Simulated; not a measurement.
# The (111) face of bcc Ba (12-atom slab): surface electronic structure, part 3 of 3

How far below the vacuum do the levels of the (111) face of bcc Ba (12-atom slab) lie, and where along the normal do they sit?

DFT, PBEsol, plane-wave PAW, default files, scalar-relativistic.

So far, work function, upper face (eV): step 3 (relaxation) 2.40; step 4 (bands by layer) 2.40.

### 5. With spin–orbit coupling

This step: DFT, PBEsol, plane-wave PAW, default files, with spin-orbit coupling.

Spin–orbit coupling splits and shifts levels of heavy atoms, so the bands are solved again with spinors.

The input, input.yaml:

```yaml
crystal:
  lattice:
    - [7.0894525882, 0.0, 0.0]
    - [3.5447262941, 6.1396460403, 0.0]
    - [0.0, 0.0, 29.918412947]
  atoms:
    - { symbol: Ba, position: [0.0, 0.0, 0.7598421942] }
    - { symbol: Ba, position: [0.3333333333, 0.3333333333, 0.7065245573] }
    - { symbol: Ba, position: [0.6666666667, 0.6666666667, 0.6714164213] }
    - { symbol: Ba, position: [0.0, 0.0, 0.6205518994] }
    - { symbol: Ba, position: [0.3333333333, 0.3333333333, 0.572553737] }
    - { symbol: Ba, position: [0.6666666667, 0.6666666667, 0.524184579] }
    - { symbol: Ba, position: [0.0, 0.0, 0.475815421] }
    - { symbol: Ba, position: [0.3333333333, 0.3333333333, 0.427446263] }
    - { symbol: Ba, position: [0.6666666667, 0.6666666667, 0.3794481006] }
    - { symbol: Ba, position: [0.0, 0.0, 0.3285835787] }
    - { symbol: Ba, position: [0.3333333333, 0.3333333333, 0.2934754427] }
    - { symbol: Ba, position: [0.6666666667, 0.6666666667, 0.2401578058] }
kpoints:
  mp_grid: { grid: [6, 6, 1] }
  band_path:
    path:
      - [0.6666666666667, 0.3333333333333, 0.0]
      - [0.0, 0.0, 0.0]
      - [0.5, 0.0, 0.0]
      - [0.6666666666667, 0.3333333333333, 0.0]
    npoints: 20
scf:
  occupations: { method: fermi_dirac, width: 0.05 }
  n_extra_bands: 82
hamiltonian:
  xc: pbesol
  pseudopotentials: { kind: paw_fr }
output:
  forces: true
  write_potential: true
  volumetric_format: []
  fatbands: true
magnetization:
  noncollinear: true
  spin_orbit: true
```

On the command line:

```sh
$ dft run input.yaml --threads 4 --pin off --max-ram 14336MiB --backend cpu --events-out ev --progress --plain --runs-dir out
```

Numbers of over 12 decimals in the logs are rounded to 6 here.

What it wrote:

```text
scf.n_extra_bands = 82 over 120 filled bands (N_el = 120.0): the run solves 202 bands
Engine: dft, aarch64-unknown-linux-gnu
Pseudopotentials: kind: paw_fr
Pseudopotential: Ba, paw_fr, valence charge 10, recommended cutoff 420 eV (normal), Ba.paw#standard-fr
Functional definition: PBEsol
  exchange = pbesol_x
  correlation = pbesol_c
non-collinear run that drives no moment, with spin-orbit: no starting moment large enough to seed its density (crystal.atoms[].spin), no starting occupations that ask for one, no magnetisation constraint and no magnetic field, so the semilocal B_xc is pinned to zero
Crystal: 12 atoms, lattice volume = 1302.251 Å³
Basis set: ecut = 420 eV, 25473 PW (Γ), exchange–correlation on 96×96×400 points (8 copies of the dense FFT grid, shifted against one another)
Bands: 202, of which v1, the nominal top of the filled ones, is band 120 counted from 1 (119 counted from 0)
Symmetry: 12 space group operations + 12 with time reversal
Magnetic group: BNS 164.86 (UNI 1316), of the structure as read, at distance tolerance 1.1e-4 Å
k-points: 7 of 36
Projection manifold: j_resolved (fully-relativistic pseudo-atomic orbitals)
Non-local potential: Ba, projectors of the file, l = 0: 3, l = 1: 4, l = 2: 4, l = 3: 4
PAW form: soft (Blöchl's): semilocal exchange-correlation on the pseudo side does not see the compensation charge
PAW frozen core: Ba, regenerated for the run's functional, and the local potential with it (the file was generated under x = pbe(κ = 0.804, μ = 0.219515), c = pbe(β = 0.066725))
PAW one-centre angular grid: Ba, 194 points (default); XC on 64 Gauss nodes
Initial density: superposition of atomic densities (neutral atoms: chi_scale 0, normalization atom)
Initial wavefunctions: pseudopotential atomic-orbital guess
Functional: x = pbesol(κ = 0.804, μ = 0.123457), c = pbesol(β = 0.046)
SCF iter   1: F=—  HF=-70407.698693 eV  |F-HF|=—  |Δ(HF+E_count)|=         —  Δρ=7.69e-3  dr2=3.23e1  dr2_m=0.00e0 (ungated)  ethr=3.10e-3  |M|=0.00e0 ∫|m|=0.00e0 μB  |m|>n=0.0e0 m-floor=0.0e0 τ_xc=0.0e0  β_m=1.00  ⟨swp⟩=11.0  Hψ=4888  notcnv=0  defer=248
preconditioner: auto → LDOS  [metal: Δε(μ)=0.004 eV  Ē_g=2.457 eV  σ=0.050 eV  W_gap=0.02  n_scr=136 (ndim 8)  ℏωp=5.0 eV  f_vac=0.342  D(μ)=12.45/eV (n_scr^D=54)  β→1.0]
spin=Noncollinear: LDOS preconditioning applied to the charge; magnetization (m_x, m_y, m_z) channels mix plain (no charge-response kernel on spin).
SCF iter   2: F=—  HF=-70408.150889 eV  |F-HF|=—  |Δ(HF+E_count)|=   4.52e-1  Δρ=1.20e-2  dr2=1.45e2  dr2_m=0.00e0 (ungated)  ethr=3.10e-3  |M|=0.00e0 ∫|m|=0.00e0 μB  |m|>n=0.0e0 m-floor=0.0e0 τ_xc=0.0e0  β_m=0.56  ⟨swp⟩=9.4  Hψ=2218  notcnv=0  defer=226  recentre
SCF iter   3: F=—  HF=-70405.665003 eV  |F-HF|=—  |Δ(HF+E_count)|=    2.49e0  Δρ=3.94e-3  dr2=1.13e1  dr2_m=0.00e0 (ungated)  ethr=3.10e-3  |M|=0.00e0 ∫|m|=0.00e0 μB  |m|>n=0.0e0 m-floor=0.0e0 τ_xc=0.0e0  β_m=0.84  ⟨swp⟩=6.3  Hψ=2039  notcnv=0  defer=204
SCF iter   4: F=—  HF=-70404.888919 eV  |F-HF|=—  |Δ(HF+E_count)|=   7.76e-1  Δρ=7.84e-4  dr2=3.86e-2  dr2_m=0.00e0 (ungated)  ethr=3.10e-3  |M|=0.00e0 ∫|m|=0.00e0 μB  |m|>n=0.0e0 m-floor=0.0e0 τ_xc=0.0e0  β_m=0.92  ⟨swp⟩=5.0  Hψ=1412  notcnv=0  defer=210
SCF iter   5: F=—  HF=-70404.892354 eV  |F-HF|=—  |Δ(HF+E_count)|=   3.43e-3  Δρ=5.03e-4  dr2=8.39e-2  dr2_m=0.00e0 (ungated)  ethr=3.22e-5  |M|=0.00e0 ∫|m|=0.00e0 μB  |m|>n=0.0e0 m-floor=0.0e0 τ_xc=0.0e0  β_m=0.92  ⟨swp⟩=3.6  Hψ=1360  notcnv=0  defer=214
SCF iter   6: F=—  HF=-70404.888320 eV  |F-HF|=—  |Δ(HF+E_count)|=   4.03e-3  Δρ=1.44e-4  dr2=1.11e-3  dr2_m=0.00e0 (ungated)  ethr=3.22e-5  |M|=0.00e0 ∫|m|=0.00e0 μB  |m|>n=0.0e0 m-floor=0.0e0 τ_xc=0.0e0  β_m=0.87  ⟨swp⟩=1.9  Hψ=869  notcnv=0  defer=214
SCF iter   7: F=—  HF=-70404.888243 eV  |F-HF|=—  |Δ(HF+E_count)|=   7.76e-5  Δρ=3.67e-5  dr2=7.06e-5  dr2_m=0.00e0 (ungated)  ethr=9.24e-7  |M|=0.00e0 ∫|m|=0.00e0 μB  |m|>n=0.0e0 m-floor=0.0e0 τ_xc=0.0e0  β_m=0.90  ⟨swp⟩=3.1  Hψ=1031  notcnv=0  defer=212
SCF iter   8: F=—  HF=-70404.888269 eV  |F-HF|=—  |Δ(HF+E_count)|=   2.64e-5  Δρ=1.34e-5  dr2=1.41e-5  dr2_m=0.00e0 (ungated)  ethr=5.88e-8  |M|=0.00e0 ∫|m|=0.00e0 μB  |m|>n=0.0e0 m-floor=0.0e0 τ_xc=0.0e0  β_m=0.91  ⟨swp⟩=2.9  Hψ=868  notcnv=0  defer=206
SCF iter   9: F=—  HF=-70404.888267 eV  |F-HF|=—  |Δ(HF+E_count)|=   2.03e-6  Δρ=4.64e-6  dr2=9.79e-6  dr2_m=0.00e0 (ungated)  ethr=1.17e-8  |M|=0.00e0 ∫|m|=0.00e0 μB  |m|>n=0.0e0 m-floor=0.0e0 τ_xc=0.0e0  β_m=0.94  ⟨swp⟩=2.0  Hψ=692  notcnv=0  defer=206
SCF iter  10: F=—  HF=-70404.888267 eV  |F-HF|=—  |Δ(HF+E_count)|=   3.31e-7  Δρ=1.60e-6  dr2=5.92e-7  dr2_m=0.00e0 (ungated)  ethr=8.16e-9  |M|=0.00e0 ∫|m|=0.00e0 μB  |m|>n=0.0e0 m-floor=0.0e0 τ_xc=0.0e0  β_m=0.90  ⟨swp⟩=1.4  Hψ=618  notcnv=0  defer=206
SCF iter  11: F=-70404.888267 eV  HF=-70404.888267 eV  |F-HF|=1.62e-8  |Δ(HF+E_count)|=   7.28e-9  Δρ=3.90e-7  dr2=2.20e-8  dr2_m=0.00e0 (ungated)  ethr=8.33e-11  |M|=0.00e0 ∫|m|=0.00e0 μB  |m|>n=0.0e0 m-floor=0.0e0 τ_xc=0.0e0  ⟨swp⟩=29.7  Hψ=7013  notcnv=0
SCF 1 converged in 11 iterations: F = -70404.888267 eV  dr2 = 2.20e-8
[...]
NSCF: frozen V_eff on 61 k-points
```

Elapsed: 44 min, on 4 threads of Arm Neoverse V2, shared host; peak memory 12 GiB.

The run was cut off at the time limit after its SCF cycle had converged; no result of it is taken.

### 6. A slab without images along the normal

This step: DFT, PBEsol, plane-wave PAW, default files, scalar-relativistic.

Cutting the Coulomb interaction along the normal removes the images by another route.

Changes to input.yaml since step 5:

```diff
@@ -18,17 +18,11 @@
     - { symbol: Ba, position: [0.6666666667, 0.6666666667, 0.2401578058] }
+  periodic: [true, true, false]
 kpoints:
   mp_grid: { grid: [6, 6, 1] }
-  band_path:
-    path:
-      - [0.6666666666667, 0.3333333333333, 0.0]
-      - [0.0, 0.0, 0.0]
-      - [0.5, 0.0, 0.0]
-      - [0.6666666666667, 0.3333333333333, 0.0]
-    npoints: 20
 scf:
   occupations: { method: fermi_dirac, width: 0.05 }
-  n_extra_bands: 82
+  n_extra_bands: 41
 hamiltonian:
   xc: pbesol
-  pseudopotentials: { kind: paw_fr }
+  pseudopotentials: { kind: paw }
 output:
@@ -37,5 +31,6 @@
   volumetric_format: []
-  fatbands: true
-magnetization:
-  noncollinear: true
-  spin_orbit: true
+  dos:
+    projected: true
+    de: 0.05
+    e_range: [-30, 12]
+    method: { smearing: { sigma: 0.15, scheme: gaussian } }
```

What it wrote:

```text
Warning: crystal.periodic: the lattice vector that does not repeat stood 0.000° off the slab's normal, 29.918 Å along it as the deck builds it. The run solves the slab on a vector along the normal, 54.896 Å long, with every atom where it was (on the deck's vector they left 14.37 Å outside them, and the widest stretch free of ions among them is 1.60 Å). A fractional position that the run reports is one of the run's ce [...]
crystal.periodic: the lattice vector that does not repeat stood 0.000° off the slab's normal, 29.918 Å along it as the deck builds it. The run solves the slab on a vector along the normal, 54.896 Å long, with every atom where it was (on the deck's vector they left 14.37 Å outside them, and the widest stretch free of ions among them is 1.60 Å). A fractional position that the run reports is one of the run's cell, which [...]
[...]
Crystal: 12 atoms, lattice volume = 2389.455 Å³
Basis set: ecut = 420 eV, 46761 PW (Γ), exchange–correlation on 96×96×750 points (8 copies of the dense FFT grid, shifted against one another)
Bands: 101, of which v1, the nominal top of the filled ones, is band 60 counted from 1 (59 counted from 0)
Symmetry: 12 space group operations
[...]
k-points: 7 of 36
[...]
SCF iter   1: F=—  HF=-70348.895810 eV  |F-HF|=—  |Δ(HF+E_count)|=         —  Δρ=1.05e-3  dr2=3.88e-1  ethr=1.77e-3  ⟨swp⟩=17.0  Hψ=6734  notcnv=0  defer=61
[...]
SCF iter   8: F=-70348.892386 eV  HF=-70348.892386 eV  |F-HF|=1.33e-8  |Δ(HF+E_count)|=   8.75e-8  Δρ=4.66e-7  dr2=2.00e-8  ethr=8.33e-11  ⟨swp⟩=14.3  Hψ=4785  notcnv=0
SCF 1 converged in 8 iterations: F = -70348.892386 eV  dr2 = 2.00e-8
[...]
WARN: The input density's exchange-correlation potential varies sharply where the density is thin. Do not read a vacuum level from v_tot or v_xc, or from such a field of the output density. On a cell that repeats whose density bears no net charge and no dipole along the vacuum's axis use v_es (v_loc + v_h of the components); under efield.dipole_correction with no amplitude use v_es + v_field, which holds any external [...]
SCF converged after 8 iterations
Free energy (F): -70348.892386 eV
[...]
Internal energy: -70348.756490 eV  (E = F + TS)
E sigma→0 (E₀):  -70348.824438 eV
Entropy (-TS):   -0.135897 eV (-11.325 meV/atom)
Fermi energy:    -2.400791 eV
[...]
--- Forces (eV/Å), atoms counted from 1 ---
  atom   1  Ba     0.00000000     0.00000000    -0.00471223
  atom   2  Ba     0.00000000    -0.00000000     0.00272741
  atom   3  Ba    -0.00000000     0.00000000    -0.00122238
  atom   4  Ba     0.00000000     0.00000000     0.00686820
  atom   5  Ba     0.00000000    -0.00000000    -0.22297639
  atom   6  Ba     0.00000000    -0.00000000     0.00301916
  atom   7  Ba     0.00000000     0.00000000    -0.00301916
  atom   8  Ba    -0.00000000     0.00000000     0.22297639
  atom   9  Ba     0.00000000    -0.00000000    -0.00686820
  atom  10  Ba    -0.00000000    -0.00000000     0.00122238
  atom  11  Ba     0.00000000     0.00000000    -0.00272741
  atom  12  Ba     0.00000000    -0.00000000     0.00471223
  max |Σ_I F_I| component: 3.47e-18 eV/Å
--- Band table (eV; the first three rows and the last of 7) ---
  k-point 0: bands = [... 56 lower, -2.6493, -2.3044, -2.3044, -2.2997, -2.1523, -2.1480, -2.0577, -2.0577, ... 37 higher]
  k-point 1: bands = [... 56 lower, -2.6162, -2.5582, -2.5255, -2.4459, -2.3506, -2.2313, -2.1519, -2.0722, ... 37 higher]
  k-point 2: bands = [... 56 lower, -2.7926, -2.6500, -2.5762, -2.5084, -2.3239, -2.3060, -2.2360, -2.0479, ... 37 higher]
  k-point 6: bands = [... 56 lower, -2.9287, -2.8360, -2.8360, -2.8250, -2.2446, -2.2446, -1.9668, -1.9296, ... 37 higher]
  the weakly bound empty levels are not read free of the cell's end (no_gap_told)
```

Elapsed: 50 s, on 4 threads; peak memory 5.5 GiB.

Numbers from this step:

```yaml
fermi_energy: -2.401 eV
```

Maxima picked by a test of local sharpness, so broad peaks and shoulders can be missing; peaks within 0.45 eV of a curve's cut are left out. Valence peaks, by row:

```csv
photon energy (eV),binding energy (eV),height (% of the maximum within 13 eV),main shell,its share (%)
21.2,0.2,100,Ba 5d*,99.43
100,14.75,972.9,Ba 5p,99.9
100,0.4,78.81,Ba 6s,56.68
1487,28.9,134.3,Ba 5s,99.41
1487,14,622.6,Ba 5p,99.88
1487,0.25,76.43,Ba 5d*,81.02
2150,28.9,137.7,Ba 5s,99.43
2150,14,622.4,Ba 5p,99.87
2150,0.25,61.91,Ba 5d*,76.48
9252,28.85,214.8,Ba 5s,99.61
9252,14,621,Ba 5p,99.8
9252,0.4,37.39,Ba 6s,70.12
```

From the Fermi level. Planar mean, electrostatic potential against z:

```csv
z (Å),"planar mean, electrostatic potential (eV)"
0,2.40
2,2.40
4,2.35
6,1.12
8,-2.63
10,-3.19
12,-2.83
14,-2.82
16,-2.81
18,-2.80
20,-3.35
22,-2.61
24,1.29
26,2.36
28,2.40
30,2.40
32,2.40
34,2.40
36,2.40
38,2.40
40,2.40
42,2.40
44,2.40
46,2.40
48,2.40
50,2.40
52,2.40
54,2.40
```

Spectra as before, but with a recipe of its own (widths, and in some runs the light), which changes peak heights and what is resolved: Gaussian 0.1 eV, Lorentzian 0.05 eV plus 0.05 times the binding energy, unpolarised light, analyser at 45°, emission 75° from the normal, Fermi edge at 300 K; some photon energies differ too.

The two runs compared:

```csv
quantity,this run,base run,difference
"work function, upper face (eV)",2.4006,2.4008,-2.0e-4
"work function, lower face (eV)",2.4006,2.4008,-2.0e-4
DOS at the Fermi level (states/eV/cell),17.477,17.478,-9.0e-4
```

The work function move by 0.00 eV at most against the base run, so this change doesn't matter for them.

### 7. Spin texture

This step: DFT, PBEsol, plane-wave PAW, default files, with spin-orbit coupling.

Spinor states on a small grid round the zone centre. With an inversion centre and no moments every level is a pair of opposite spins, so no net spin is expected.

Changes to input.yaml since step 6:

```diff
@@ -18,11 +18,22 @@
     - { symbol: Ba, position: [0.6666666667, 0.6666666667, 0.2401578058] }
-  periodic: [true, true, false]
 kpoints:
   mp_grid: { grid: [6, 6, 1] }
+  band_path:
+    path:
+      - [-0.4513286, -0.6165263, 0.0]
+      - [-0.3384964, -0.5601102, 0.0]
+      - [-0.2256643, -0.5036941, 0.0]
+      - [-0.1128321, -0.4472781, 0.0]
+      - [0.0, -0.390862, 0.0]
+      - [0.1128321, -0.3344459, 0.0]
+      # [... 73 more points ...]
+      - [0.3384964, 0.5601102, 0.0]
+      - [0.4513286, 0.6165263, 0.0]
+    npoints: 1
 scf:
   occupations: { method: fermi_dirac, width: 0.05 }
-  n_extra_bands: 41
+  n_extra_bands: 82
 hamiltonian:
   xc: pbesol
-  pseudopotentials: { kind: paw }
+  pseudopotentials: { kind: paw_fr }
 output:
@@ -31,6 +42,5 @@
   volumetric_format: []
-  dos:
-    projected: true
-    de: 0.05
-    e_range: [-30, 12]
-    method: { smearing: { sigma: 0.15, scheme: gaussian } }
+  fatbands: true
+magnetization:
+  noncollinear: true
+  spin_orbit: true
```

What it wrote:

```text
scf.n_extra_bands = 82 over 120 filled bands (N_el = 120.0): the run solves 202 bands
Engine: dft, aarch64-unknown-linux-gnu
Pseudopotentials: kind: paw_fr
Pseudopotential: Ba, paw_fr, valence charge 10, recommended cutoff 420 eV (normal), Ba.paw#standard-fr
Functional definition: PBEsol
  exchange = pbesol_x
  correlation = pbesol_c
non-collinear run that drives no moment, with spin-orbit: no starting moment large enough to seed its density (crystal.atoms[].spin), no starting occupations that ask for one, no magnetisation constraint and no magnetic field, so the semilocal B_xc is pinned to zero
Crystal: 12 atoms, lattice volume = 1302.251 Å³
Basis set: ecut = 420 eV, 25473 PW (Γ), exchange–correlation on 96×96×400 points (8 copies of the dense FFT grid, shifted against one another)
Bands: 202, of which v1, the nominal top of the filled ones, is band 120 counted from 1 (119 counted from 0)
Symmetry: 12 space group operations + 12 with time reversal
Magnetic group: BNS 164.86 (UNI 1316), of the structure as read, at distance tolerance 1.1e-4 Å
k-points: 7 of 36
Projection manifold: j_resolved (fully-relativistic pseudo-atomic orbitals)
Non-local potential: Ba, projectors of the file, l = 0: 3, l = 1: 4, l = 2: 4, l = 3: 4
PAW form: soft (Blöchl's): semilocal exchange-correlation on the pseudo side does not see the compensation charge
PAW frozen core: Ba, regenerated for the run's functional, and the local potential with it (the file was generated under x = pbe(κ = 0.804, μ = 0.219515), c = pbe(β = 0.066725))
PAW one-centre angular grid: Ba, 194 points (default); XC on 64 Gauss nodes
Initial density: superposition of atomic densities (neutral atoms: chi_scale 0, normalization atom)
Initial wavefunctions: pseudopotential atomic-orbital guess
Functional: x = pbesol(κ = 0.804, μ = 0.123457), c = pbesol(β = 0.046)
SCF iter   1: F=—  HF=-70407.698693 eV  |F-HF|=—  |Δ(HF+E_count)|=         —  Δρ=7.69e-3  dr2=3.23e1  dr2_m=0.00e0 (ungated)  ethr=3.10e-3  |M|=0.00e0 ∫|m|=0.00e0 μB  |m|>n=0.0e0 m-floor=0.0e0 τ_xc=0.0e0  β_m=1.00  ⟨swp⟩=11.0  Hψ=4888  notcnv=0  defer=248
preconditioner: auto → LDOS  [metal: Δε(μ)=0.004 eV  Ē_g=2.457 eV  σ=0.050 eV  W_gap=0.02  n_scr=136 (ndim 8)  ℏωp=5.0 eV  f_vac=0.342  D(μ)=12.45/eV (n_scr^D=54)  β→1.0]
spin=Noncollinear: LDOS preconditioning applied to the charge; magnetization (m_x, m_y, m_z) channels mix plain (no charge-response kernel on spin).
SCF iter   2: F=—  HF=-70408.150889 eV  |F-HF|=—  |Δ(HF+E_count)|=   4.52e-1  Δρ=1.20e-2  dr2=1.45e2  dr2_m=0.00e0 (ungated)  ethr=3.10e-3  |M|=0.00e0 ∫|m|=0.00e0 μB  |m|>n=0.0e0 m-floor=0.0e0 τ_xc=0.0e0  β_m=0.56  ⟨swp⟩=9.4  Hψ=2218  notcnv=0  defer=226  recentre
SCF iter   3: F=—  HF=-70405.665003 eV  |F-HF|=—  |Δ(HF+E_count)|=    2.49e0  Δρ=3.94e-3  dr2=1.13e1  dr2_m=0.00e0 (ungated)  ethr=3.10e-3  |M|=0.00e0 ∫|m|=0.00e0 μB  |m|>n=0.0e0 m-floor=0.0e0 τ_xc=0.0e0  β_m=0.84  ⟨swp⟩=6.3  Hψ=2039  notcnv=0  defer=204
SCF iter   4: F=—  HF=-70404.888919 eV  |F-HF|=—  |Δ(HF+E_count)|=   7.76e-1  Δρ=7.84e-4  dr2=3.86e-2  dr2_m=0.00e0 (ungated)  ethr=3.10e-3  |M|=0.00e0 ∫|m|=0.00e0 μB  |m|>n=0.0e0 m-floor=0.0e0 τ_xc=0.0e0  β_m=0.92  ⟨swp⟩=5.0  Hψ=1412  notcnv=0  defer=210
SCF iter   5: F=—  HF=-70404.892354 eV  |F-HF|=—  |Δ(HF+E_count)|=   3.43e-3  Δρ=5.03e-4  dr2=8.39e-2  dr2_m=0.00e0 (ungated)  ethr=3.22e-5  |M|=0.00e0 ∫|m|=0.00e0 μB  |m|>n=0.0e0 m-floor=0.0e0 τ_xc=0.0e0  β_m=0.92  ⟨swp⟩=3.6  Hψ=1360  notcnv=0  defer=214
SCF iter   6: F=—  HF=-70404.888320 eV  |F-HF|=—  |Δ(HF+E_count)|=   4.03e-3  Δρ=1.44e-4  dr2=1.11e-3  dr2_m=0.00e0 (ungated)  ethr=3.22e-5  |M|=0.00e0 ∫|m|=0.00e0 μB  |m|>n=0.0e0 m-floor=0.0e0 τ_xc=0.0e0  β_m=0.87  ⟨swp⟩=1.9  Hψ=869  notcnv=0  defer=214
SCF iter   7: F=—  HF=-70404.888243 eV  |F-HF|=—  |Δ(HF+E_count)|=   7.76e-5  Δρ=3.67e-5  dr2=7.06e-5  dr2_m=0.00e0 (ungated)  ethr=9.24e-7  |M|=0.00e0 ∫|m|=0.00e0 μB  |m|>n=0.0e0 m-floor=0.0e0 τ_xc=0.0e0  β_m=0.90  ⟨swp⟩=3.1  Hψ=1031  notcnv=0  defer=212
SCF iter   8: F=—  HF=-70404.888269 eV  |F-HF|=—  |Δ(HF+E_count)|=   2.64e-5  Δρ=1.34e-5  dr2=1.41e-5  dr2_m=0.00e0 (ungated)  ethr=5.88e-8  |M|=0.00e0 ∫|m|=0.00e0 μB  |m|>n=0.0e0 m-floor=0.0e0 τ_xc=0.0e0  β_m=0.91  ⟨swp⟩=2.9  Hψ=868  notcnv=0  defer=206
SCF iter   9: F=—  HF=-70404.888267 eV  |F-HF|=—  |Δ(HF+E_count)|=   2.03e-6  Δρ=4.64e-6  dr2=9.79e-6  dr2_m=0.00e0 (ungated)  ethr=1.17e-8  |M|=0.00e0 ∫|m|=0.00e0 μB  |m|>n=0.0e0 m-floor=0.0e0 τ_xc=0.0e0  β_m=0.94  ⟨swp⟩=2.0  Hψ=692  notcnv=0  defer=206
SCF iter  10: F=—  HF=-70404.888267 eV  |F-HF|=—  |Δ(HF+E_count)|=   3.31e-7  Δρ=1.60e-6  dr2=5.92e-7  dr2_m=0.00e0 (ungated)  ethr=8.16e-9  |M|=0.00e0 ∫|m|=0.00e0 μB  |m|>n=0.0e0 m-floor=0.0e0 τ_xc=0.0e0  β_m=0.90  ⟨swp⟩=1.4  Hψ=618  notcnv=0  defer=206
SCF iter  11: F=-70404.888267 eV  HF=-70404.888267 eV  |F-HF|=1.62e-8  |Δ(HF+E_count)|=   7.28e-9  Δρ=3.90e-7  dr2=2.20e-8  dr2_m=0.00e0 (ungated)  ethr=8.33e-11  |M|=0.00e0 ∫|m|=0.00e0 μB  |m|>n=0.0e0 m-floor=0.0e0 τ_xc=0.0e0  ⟨swp⟩=29.7  Hψ=7013  notcnv=0
SCF 1 converged in 11 iterations: F = -70404.888267 eV  dr2 = 2.20e-8
[...]
NSCF: frozen V_eff on 81 k-points
```

Run time: 36 min. Hardware: 4 threads; peak memory 13 GiB.

The run was cut off at the time limit after its SCF cycle had converged; no result of it is taken.

### 8. Results

| Property | Result |
| --- | --- |
| work function | 2.40 eV |

What this shows: The Fermi level of the (111) face of bcc Ba (12-atom slab) lies 2.40 eV below the vacuum. Only the strongest levels a point were stored, too few to count surface states. At 21.2 eV the valence spectrum has its highest listed peak within 10.8 eV at 0.2 eV (Ba 5d*). At 1486.7 eV the valence spectrum has its highest listed peak within 13 eV at 0.3 eV (Ba 5d*), and the deeper Ba 5p line at 13.9 eV is higher still (without the spin–orbit splitting that a measurement shows). The shell named is the one with most of the intensity, cross sections included, not always the one with most states there. In the main run, from 1486.7 eV towards hard X-rays the Ba 5s share grows by 14 points, as its cross section falls more slowly with photon energy than those of the shells it gains on. With Coulomb interaction cut along the normal, the work function stays within 0.02 eV. Spin–orbit coupling is left out, which matters for the heavy atoms here.

[Logs are printed without paths, hosts, clocks, repeated set-up lines and the standing remarks that a program may print on its own settings, such as how far it seeks lower states.]

[Hosts, paths, dates, database ids (printed as entryN), source tags and the programs' standing remarks are cut or masked in the printed files.]

[Maps of the electrostatic potential energy from the program leave out the sawtooth potential of an applied field or a dipole correction, so their vacuum need not be flat; work functions include it.]
